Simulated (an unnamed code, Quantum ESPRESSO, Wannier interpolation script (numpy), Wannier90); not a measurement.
**Spin Hall response of CdAu**

Wanted: a Wannier model of CdAu with spin–orbit coupling and its spin Hall conductivity.

Program: the unnamed code. Level of theory: PBE, plane waves, spinors with spin–orbit coupling; Wannier interpolation. Results are calculated unless marked as measured.

**1. Set-up**

It takes space group Pm-3m (No. 221, cubic). The conventional cell has a = 3.320 Å, b = 3.320 Å, c = 3.320 Å, α = 90.00°, β = 90.00°, γ = 90.00°. Nearest to Cd lie 8 Au at 2.88 Å. Nearest to Au lie 8 Cd at 2.88 Å. Farther neighbours are not listed.

The cell is taken from the Crystallography Open Database. 

**2. Self-consistent run**

Without spin–orbit coupling the spin Hall conductivity of a non-magnetic crystal vanishes, so the run uses two-component states. It also sets the energy scale for the windows of the Wannier step. A path through the zone is solved too, as a test for the model.

Input file input.yaml:

```yaml
crystal:
  lattice:
    - [3.32, 0.0, 0.0]
    - [0.0, 3.32, 0.0]
    - [0.0, 0.0, 3.32]
  atoms:
    - { symbol: Cd, position: [0.5, 0.5, 0.5] }
    - { symbol: Au, position: [0.0, 0.0, 0.0] }
kpoints:
  mp_grid: { grid: [6, 6, 6] }
  band_path:
    path:
      - [0.0, 0.0, 0.0]
      - [0.0, 0.5, 0.0]
      - [0.5, 0.5, 0.0]
      - [0.0, 0.0, 0.0]
      - [0.5, 0.5, 0.5]
      - [0.0, 0.5, 0.0]
    npoints: 15
scf:
  occupations: { method: fermi_dirac, width: 0.05 }
  n_extra_bands: 15
  max_iter: 120
hamiltonian:
  xc: pbe
magnetization:
  noncollinear: true
  spin_orbit: true
output:
  write_bands: true
  eigenvalues: true
checkpoint:
  write: ck
```

Run with:

```
> dft run input.yaml --threads 2 --pin off --max-ram 6144MiB --backend cpu --events-out ev --progress --plain --runs-dir out
```

Numbers of over 12 decimals in the logs are rounded to 6 here.

What it wrote:

```text
scf.n_extra_bands = 15 over 39 filled bands (N_el = 39.0): the run solves 54 bands
Engine: dft, aarch64-unknown-linux-gnu
Pseudopotentials: kind: paw_fr
Pseudopotential: Cd, paw_fr, valence charge 20, recommended cutoff 420 eV (normal), Cd.paw#standard-fr
Pseudopotential: Au, paw_fr, valence charge 19, recommended cutoff 420 eV (normal), Au.paw#standard-fr
Functional definition: PBE
  parameter kappa = 0.804
  parameter beta = 0.066725
  exchange = pbe_x(kappa = kappa, mu = beta*pi^2/3)
  correlation = pbe_c(beta = beta)
non-collinear run that drives no moment, with spin-orbit: no starting moment large enough to seed its density (crystal.atoms[].spin), no starting occupations that ask for one, no magnetisation constraint and no magnetic field, so the semilocal B_xc is pinned to zero
Crystal: 2 atoms, lattice volume = 36.594 Å³
Basis set: ecut = 420 eV, 739 PW (Γ)
Bands: 54, of which v1, the nominal top of the filled ones, is band 39 counted from 1 (38 counted from 0)
Symmetry: 48 space group operations + 48 with time reversal
Magnetic group: BNS 221.93 (UNI 1595), of the structure as read, at distance tolerance 3.3e-5 Å
k-points: 20 of 216
Projection manifold: j_resolved (fully-relativistic pseudo-atomic orbitals)
Non-local potential: Cd, projectors of the file, l = 0: 3, l = 1: 4, l = 2: 4, l = 3: 2
Non-local potential: Au, projectors of the file, l = 0: 3, l = 1: 4, l = 2: 4, l = 3: 2
PAW form: soft (Blöchl's): semilocal exchange-correlation on the pseudo side does not see the compensation charge
PAW one-centre angular grid: Cd, 590 points (default); XC on 64 Gauss nodes
PAW one-centre angular grid: Au, 590 points (default); XC on 64 Gauss nodes
Initial density: superposition of atomic densities (chi_scale 0.1, normalization cell, long waves kept (reshape's long-wave potential 0.00 eV rms))
Initial wavefunctions: pseudopotential atomic-orbital guess
Functional: x = pbe(κ = 0.804, μ = 0.219515), c = pbe(β = 0.066725)
SCF iter   1: F=—  HF=-21447.940683 eV  |F-HF|=—  |Δ(HF+E_count)|=         —  Δρ=1.68e-1  dr2=1.55e1  dr2_m=0.00e0 (ungated)  ethr=3.10e-3  |M|=0.00e0 ∫|m|=0.00e0 μB  |m|>n=0.0e0 m-floor=0.0e0 τ_xc=0.0e0  β_m=0.30  ⟨swp⟩=7.0  Hψ=2432  notcnv=0  defer=34
preconditioner: auto → Resta (q_TF=auto, 2.757 Å⁻¹)  ε∞=4.4  [insulator: Δε(μ)=0.183 eV  Ē_g=16.027 eV  σ=0.050 eV  W_gap=0.65  n_scr=18 (ndim 8)  ℏωp=29.4 eV  f_vac=0.000  D(μ)=0.62/eV (n_scr^D=0)  ε∞_Penn≈4.4]
spin=Noncollinear: Resta preconditioning applied to the charge; magnetization (m_x, m_y, m_z) channels mix plain (no charge-response kernel on spin).
SCF iter   2: F=—  HF=-21444.831761 eV  |F-HF|=—  |Δ(HF+E_count)|=    3.11e0  Δρ=6.55e-2  dr2=2.54e0  dr2_m=0.00e0 (ungated)  ethr=3.10e-3  |M|=0.00e0 ∫|m|=0.00e0 μB  |m|>n=0.0e0 m-floor=0.0e0 τ_xc=0.0e0  β_m=0.39  ⟨swp⟩=3.0  Hψ=1070  notcnv=0  defer=166
preconditioner: auto → Kerker (q_TF=auto, 2.757 Å⁻¹)  [metal: Δε(μ)=0.077 eV  Ē_g=15.925 eV  σ=0.050 eV  W_gap=0.35  n_scr=18 (ndim 8)  ℏωp=29.4 eV  f_vac=0.000  D(μ)=1.38/eV (n_scr^D=6)]
spin=Noncollinear: Kerker preconditioning applied to the charge; magnetization (m_x, m_y, m_z) channels mix plain (no charge-response kernel on spin).
SCF iter   3: F=—  HF=-21444.210213 eV  |F-HF|=—  |Δ(HF+E_count)|=   6.22e-1  Δρ=1.72e-2  dr2=8.80e-2  dr2_m=0.00e0 (ungated)  ethr=3.10e-3  |M|=0.00e0 ∫|m|=0.00e0 μB  |m|>n=0.0e0 m-floor=0.0e0 τ_xc=0.0e0  β_m=0.70  ⟨swp⟩=2.5  Hψ=802  notcnv=0  defer=172
SCF iter   4: F=—  HF=-21444.214526 eV  |F-HF|=—  |Δ(HF+E_count)|=   4.31e-3  Δρ=6.68e-3  dr2=2.02e-2  dr2_m=0.00e0 (ungated)  ethr=2.26e-4  |M|=0.00e0 ∫|m|=0.00e0 μB  |m|>n=0.0e0 m-floor=0.0e0 τ_xc=0.0e0  β_m=0.71  ⟨swp⟩=3.0  Hψ=1060  notcnv=0  defer=176
SCF iter   5: F=—  HF=-21444.209233 eV  |F-HF|=—  |Δ(HF+E_count)|=   5.29e-3  Δρ=1.71e-3  dr2=9.55e-4  dr2_m=0.00e0 (ungated)  ethr=5.19e-5  |M|=0.00e0 ∫|m|=0.00e0 μB  |m|>n=0.0e0 m-floor=0.0e0 τ_xc=0.0e0  β_m=0.82  ⟨swp⟩=2.0  Hψ=638  notcnv=0  defer=176
SCF iter   6: F=—  HF=-21444.209059 eV  |F-HF|=—  |Δ(HF+E_count)|=   1.74e-4  Δρ=2.65e-4  dr2=3.99e-5  dr2_m=0.00e0 (ungated)  ethr=2.45e-6  |M|=0.00e0 ∫|m|=0.00e0 μB  |m|>n=0.0e0 m-floor=0.0e0 τ_xc=0.0e0  β_m=0.91  ⟨swp⟩=2.0  Hψ=588  notcnv=0  defer=176
SCF iter   7: F=—  HF=-21444.209073 eV  |F-HF|=—  |Δ(HF+E_count)|=   1.38e-5  Δρ=1.04e-4  dr2=7.21e-6  dr2_m=0.00e0 (ungated)  ethr=1.02e-7  |M|=0.00e0 ∫|m|=0.00e0 μB  |m|>n=0.0e0 m-floor=0.0e0 τ_xc=0.0e0  β_m=0.96  ⟨swp⟩=1.9  Hψ=563  notcnv=0  defer=176
SCF iter   8: F=-21444.209071 eV  HF=-21444.209071 eV  |F-HF|=1.79e-9  |Δ(HF+E_count)|=   1.59e-6  Δρ=1.37e-5  dr2=4.73e-8  dr2_m=0.00e0 (ungated)  ethr=2.56e-10  |M|=0.00e0 ∫|m|=0.00e0 μB  |m|>n=0.0e0 m-floor=0.0e0 τ_xc=0.0e0  ⟨swp⟩=10.6  Hψ=2455  notcnv=0
SCF 1 converged in 8 iterations: F = -21444.209071 eV  dr2 = 4.73e-8
  greatest PAW one-centre occupation: 1.000 electrons in one spin orbital (limit 2), on the Au atom at site 1 (counted from 0), in its partial waves of l = 0
NSCF: frozen V_eff on 76 k-points
SCF converged after 8 iterations
Magnetization: |M| = 0.0000 μB,  M = (+0.0000, +0.0000, +0.0000) μB
Absolute magnetization: 0.0000 μB (∫|m|)
  site 0: m = (+0.0000, +0.0000, +0.0000) μB, |m| = 0.0000 μB  (R = 1.19 Å)
  site 1: m = (+0.0000, +0.0000, +0.0000) μB, |m| = 0.0000 μB  (R = 1.19 Å)
Free energy (F): -21444.209071 eV
Harris-Foulkes:  -21444.209071 eV  (|F-HF|=1.79e-9)
Internal energy: -21444.198676 eV  (E = F + TS)
E sigma→0 (E₀):  -21444.203874 eV
Entropy (-TS):   -0.010395 eV (-5.198 meV/atom)
Fermi energy:    18.597452 eV
--- Per-component energies (eV) ---
  E_band       = -577.947616
  E_kinetic    = 1111.082056
  E_local      = -4446.452880  (includes V_loc(G=0)·N_el)
  E_nonlocal   = 90.610972
  E_hartree    = 2029.596610
  E_xc         = -406.605984
  E_vxc        = -499.399358  (∫ρ·V_xc dr)
  E_paw        = -13818.267137  (= ΣΔE_a)
  E_vpaw       = -892.975344  (= ΣTr[D̂ρ^β])
  E_aug_tail   = 0.001302  (compensation charges beyond the density's cutoff)
  E_ewald      = -6004.163616
  E_smearing   = -0.010395  (= −TS)
  E_closure    = 0.000000  (closes the sum)
  Σ components = -21444.209071   (vs F -21444.209071, Δ=0.00e0)
--- Band table (eV; the first three rows and the last of 20) ---
  k-point 0: bands = [... 35 lower, 14.8153, 15.4768, 15.4768, 22.3093, 22.3093, 23.7374, 23.7374, 23.7374, ... 11 higher]
  k-point 1: bands = [... 35 lower, 14.6877, 15.2691, 15.2691, 20.6296, 20.6296, 23.6788, 23.6788, 24.6142, ... 11 higher]
  k-point 2: bands = [... 35 lower, 14.3705, 14.9975, 14.9975, 17.4700, 17.4700, 25.7710, 25.7710, 26.8453, ... 11 higher]
  k-point 19: bands = [... 35 lower, 15.3808, 20.4675, 20.4675, 20.8328, 20.8328, 21.4578, 21.4578, 22.8646, ... 11 higher]
```

Elapsed: 14 s, on 2 threads of Arm Neoverse V1, shared host; peak memory 0.43 GiB; 25 s of CPU time.

Numbers from this step:

```yaml
fermi_energy: 18.60 eV
```

The run, held to time reversal, converged; its Fermi energy lies at 18.60 eV on this program's zero.

**3. The Wannier set**

Hall sums need up to millions of k-points, far too many to solve directly. Wannier functions carry the Hamiltonian from a coarse mesh to any point. States in the frozen window are kept exactly on the mesh, and the wide outer window gives the s and p orbitals states to project on.

Trial orbitals: Cd 5s, Cd 5p, Cd 4d, Au 6s, Au 6p and Au 5d (36 spinor functions). The windows are counted from the Fermi energy of the run before: outer to 35.8 eV above it, frozen to 3.0 eV.

input.yaml, the sections that differ from step 2:

```yaml
kpoints:
  mp_grid: { grid: [6, 6, 6] }
checkpoint:
  read: ck
output:
  wannier:
    kmesh: [4, 4, 4]
    projections:
      - { species: Cd, l: s, shell: 5 }
      - { species: Cd, l: p, shell: 5 }
      - { species: Cd, l: d, shell: 4 }
      - { species: Au, l: s, shell: 6 }
      - { species: Au, l: p, shell: 6 }
      - { species: Au, l: d, shell: 5 }
    seedname: w
    disentanglement: { window: [8.58, 54.43], frozen_window: [8.58, 21.6] }
# crystal, scf, hamiltonian, magnetization: as in step 2
```

What it wrote:

```text
Cd: the file doesn't list 5p, so it is added from the neutral free atom; the dataset's partial waves leave at most 1.4e-2 of an orbital's norm unspanned inside its sphere
Au: the file doesn't list 6p, so it is added from the neutral free atom; the dataset's partial waves leave at most 1.8e-2 of an orbital's norm unspanned inside its sphere
[...]
Crystal: 2 atoms, lattice volume = 36.594 Å³
Basis set: ecut = 420 eV, 739 PW (Γ)
Bands: 54, of which v1, the nominal top of the filled ones, is band 39 counted from 1 (38 counted from 0)
Symmetry: 48 space group operations + 48 with time reversal
[...]
k-points: 20 of 216
Projection manifold: j_resolved (fully-relativistic pseudo-atomic orbitals)
[...]
Stability of the state it starts from, as read at its close in the noncollinear treatment: not read negative (Ritz values of 1 − χ₀K, real part plus size of imaginary part, from 0.97 to 1.3, by its mixing steps under the symmetry group of the SCF that read it)
[...]
iter 1 solved again at ethr=3.79e-6 eV; its pass at ethr=3.10e-3 eV (dr2=1.48e-3 eV) is discarded
SCF iter   1: F=—  HF=-21444.209071 eV  |F-HF|=—  |Δ(HF+E_count)|=         —  Δρ=1.37e-5  dr2=4.78e-8  dr2_m=0.00e0 (ungated)  ethr=3.79e-6  |M|=0.00e0 ∫|m|=0.00e0 μB  |m|>n=0.0e0 m-floor=0.0e0 τ_xc=0.0e0  β_m=0.30  ⟨swp⟩=3.5  Hψ=3495  notcnv=0  defer=4
eigensolver tolerance schedule: the retry pair's looser diagonalisation over-reported the residual by 30927.39 of it (diagonalisation noise at an unbounded share of the residual, at the tolerance the schedule requests for it); recorded, not acted on — ethr = c·dr2/N_el stays at c = 1.0e-1
[...]
SCF iter   2: F=—  HF=-21444.209071 eV  |F-HF|=—  |Δ(HF+E_count)|=   1.35e-7  Δρ=9.87e-6  dr2=2.58e-8  dr2_m=0.00e0 (ungated)  ethr=1.22e-10  |M|=0.00e0 ∫|m|=0.00e0 μB  |m|>n=0.0e0 m-floor=0.0e0 τ_xc=0.0e0  β_m=0.65  ⟨swp⟩=7.0  Hψ=2111  notcnv=0
SCF iter   3: F=-21444.209071 eV  HF=-21444.209071 eV  |F-HF|=1.20e-10  |Δ(HF+E_count)|=   4.07e-9  Δρ=2.63e-6  dr2=2.21e-9  dr2_m=0.00e0 (ungated)  ethr=6.63e-11  |M|=0.00e0 ∫|m|=0.00e0 μB  |m|>n=0.0e0 m-floor=0.0e0 τ_xc=0.0e0  ⟨swp⟩=1.0  Hψ=1351  notcnv=0
SCF 1 converged in 3 iterations: F = -21444.209071 eV  dr2 = 2.21e-9
[...]
NSCF: frozen V_eff on 12 k-points
WARN: eigensolver did not converge (k=10): 2 band(s) unlocked after 20 sweeps at ethr=3.06e-12 eV (storage-precision floor; scheduled 1.00e-12 eV) (lowest unlocked band 52, counted from 0; max residual 1.82e-5 eV among the unlocked bands, 1.82e-5 eV over every band; other slots of this pass that fall short are told together in one closing line; warning suppressed until the next SCF loop or pass starts)
WARN: eigensolver did not converge in 2 slots of this pass, the one above among them; of largest residual over every band (k=11): 2 band(s) unlocked (lowest unlocked band 52, counted from 0; max residual 2.17e-2 eV among the unlocked bands, 2.17e-2 eV over every band); of lowest unlocked band (k=10): band 52
the Wannier pass solved 12 of the 64 points of its mesh, and has the states at the others by symmetry: states obtained by the crystal's operations at points that were solved too leave a residual of 3.91e-13 eV (read by the count's bands and the next), within 5.56e-6 eV
[...]
SCF converged after 3 iterations
Magnetization: |M| = 0.0000 μB,  M = (+0.0000, +0.0000, +0.0000) μB
Absolute magnetization: 0.0000 μB (∫|m|)
  site 0: m = (+0.0000, +0.0000, +0.0000) μB, |m| = 0.0000 μB  (R = 1.19 Å)
  site 1: m = (+0.0000, +0.0000, +0.0000) μB, |m| = 0.0000 μB  (R = 1.19 Å)
Free energy (F): -21444.209071 eV
[...]
Internal energy: -21444.198676 eV  (E = F + TS)
E sigma→0 (E₀):  -21444.203874 eV
Entropy (-TS):   -0.010395 eV (-5.198 meV/atom)
Fermi energy:    18.597458 eV
[...]
--- Band table (eV; the first three rows and the last of 20) ---
  k-point 0: bands = [... 35 lower, 14.8153, 15.4768, 15.4768, 22.3093, 22.3093, 23.7374, 23.7374, 23.7374, ... 11 higher]
  k-point 1: bands = [... 35 lower, 14.6877, 15.2691, 15.2691, 20.6296, 20.6296, 23.6788, 23.6788, 24.6142, ... 11 higher]
  k-point 2: bands = [... 35 lower, 14.3705, 14.9975, 14.9975, 17.4700, 17.4700, 25.7710, 25.7710, 26.8453, ... 11 higher]
  k-point 19: bands = [... 35 lower, 15.3808, 20.4674, 20.4674, 20.8329, 20.8329, 21.4578, 21.4578, 22.8646, ... 11 higher]
```

It took 25 s on 2 threads; peak memory 0.65 GiB.

The run warns that some states missed the solver's threshold; the test on the path below shows whether that reached the model.

The run wrote the overlaps, projections and energies for the next step.

**4. Interpolation on dense meshes**

The spin Berry curvature peaks sharply where spin–orbit coupling splits states near the Fermi energy, so the sum is repeated on finer meshes, and a temperature smooths the occupation step.

A script picks the subspace from the projections, lowers the spread by a short descent, and takes spin and orbital operators from the orthonormalised projections. Pairs of states closer than 0.02 eV are damped in the spin and orbital sums (the key broadening serves the optics alone). Meshes are rounded to multiples of the Wannier mesh, and the results are averaged over the point group, which imposes its zeros and equalities. The tops of the windows are set anew from the energies on the Wannier mesh. 

Input file berry.in:

```
seed = w
model = projections
fermi_energy = 18.59745
temperature = 100
threads = 2
electrons = 23
meshes = 24 24 24  52 52 52  76 76 76
reduce_mesh = true
outer_window = 8.58 53.54
frozen_window = 8.58 21.60
subspace_iterations = 15
spread_steps = 150
start = atomic
broadening = 0.2
bands_file = bands.tsv
path = 0 0 0  0 0.5 0  0.5 0.5 0  0 0 0  0.5 0.5 0.5  0 0.5 0
check_window = 1.5
```

Run with:

```
> python berry.py berry.in
```

What it wrote:

```text
Wannier interpolation of Berry-phase quantities

 bands 92, functions 36, k-points 64 (4 4 4), neighbours 6
 states in the outer window: 66 to 74; frozen: 22 to 28
 subspace: Omega_I = 26.2349 A^2 after 15 iterations; least singular value of the projections 1.18e-01; spread descent 42 steps; share on the trial orbitals 0.9905
 total spread 42.5522 A^2
   n      centre (A)                     spread (A^2)
   1    1.6600    1.6600    1.6600     1.6636
   2    1.6600    1.6600    1.6600     1.6636
   3    1.6600    1.6600    1.6600     1.8201
   4    1.6600    1.6600    1.6600     1.8201
   5    1.6600    1.6600    1.6600     1.8202
   6    1.6600    1.6600    1.6600     1.8202
[...]
sums are averaged over 96 operations of the point group (48 with time reversal)
 Fermi level of the model for 23 electrons at 100 K: 18.4587 eV (-139 meV from the typed one)

 bands on the path within 1.5 eV of the Fermi level: miss against the run's own, r.m.s. 112.4 meV, largest 272 meV (130 levels)
 model ready after 11 s

 anomalous Hall conductivity at the Fermi level (S/cm)
   mesh            T = 0: yz          zx          xy    |  T: yz          zx          xy       seconds   points summed
   24   24   24          0.0         0.0         0.0  |         0.0         0.0         0.0      18.3     13824
   52   52   52          0.0         0.0         0.0  |         0.0         0.0         0.0       7.2      5376
   76   76   76          0.0         0.0         0.0  |         0.0         0.0         0.0      18.5     14080
 mesh 24 24 24: spin Hall z:xy x:yz y:zx     246.3     246.3     246.3; orbital    -454.6    -454.6    -454.6; Nernst   0.000   0.000   0.000
 mesh 52 52 52: spin Hall z:xy x:yz y:zx     248.5     248.5     248.5; orbital    -454.3    -454.3    -454.3; Nernst   0.000   0.000   0.000
 mesh 76 76 76: spin Hall z:xy x:yz y:zx     245.1     245.1     245.1; orbital    -453.7    -453.7    -453.7; Nernst   0.000   0.000   0.000
 largest part removed by the averaging on the shifted mesh 24 24 24 (noise of model and mesh): ahc 0, shc 2, ohc 3

 at the Fermi level, T = 100 K: states below 23.003, density of states 0.472 /eV a cell
[...]
plasma energies xx yy zz (eV):    8.231    8.231    8.231
[...]
spin Hall conductivity ((hbar/e) S/cm); rows current, columns field
   x         0.0        0.0        0.0
             0.0        0.0      245.1
             0.0     -245.1        0.0
   y         0.0        0.0     -245.1
             0.0        0.0        0.0
           245.1        0.0        0.0
   z         0.0      245.1        0.0
          -245.1        0.0        0.0
             0.0        0.0        0.0
 orbital (atom-centred) Hall conductivity ((hbar/e) S/cm); rows current, columns field
   x         0.0        0.0        0.0
             0.0        0.0     -453.7
             0.0      453.7        0.0
   y         0.0        0.0      453.7
             0.0        0.0        0.0
          -453.7        0.0        0.0
   z         0.0     -453.7        0.0
           453.7        0.0        0.0
             0.0        0.0        0.0
[...]
done after 55 s
```

Elapsed: 55 s, on 2 threads; peak memory 0.33 GiB.

The model misses the run's bands near the Fermi energy by more than 50 meV r.m.s. or 400 meV, so its sums are not taken as properties.

This step gave:

```
least singular value of the projections            : 0.1182
miss along the path near the Fermi energy, r.m.s.  : 0.1124 eV
miss along the path near the Fermi energy, largest : 0.2717 eV
```

(Part 1 of 2 ends here.)

[Logs and program files are shortened in this print: banners, set-up blocks, solver, clock and traceback lines can be left out without a mark of their own.]

[Logs are printed without paths, hosts, clocks, repeated set-up lines and the standing remarks that a program may print on its own settings, such as how far it seeks lower states.]

[Hosts, paths, dates, database ids (printed as entryN), source tags and the programs' standing remarks are cut or masked in the printed files.]

[Where a cell is said to come from a database of computed structures, the database is the Materials Project.]

[Lattice constants of own cells that a recipe calls measured were typed without a cited source.]

[This study's Quantum ESPRESSO runs used version 7.5.]
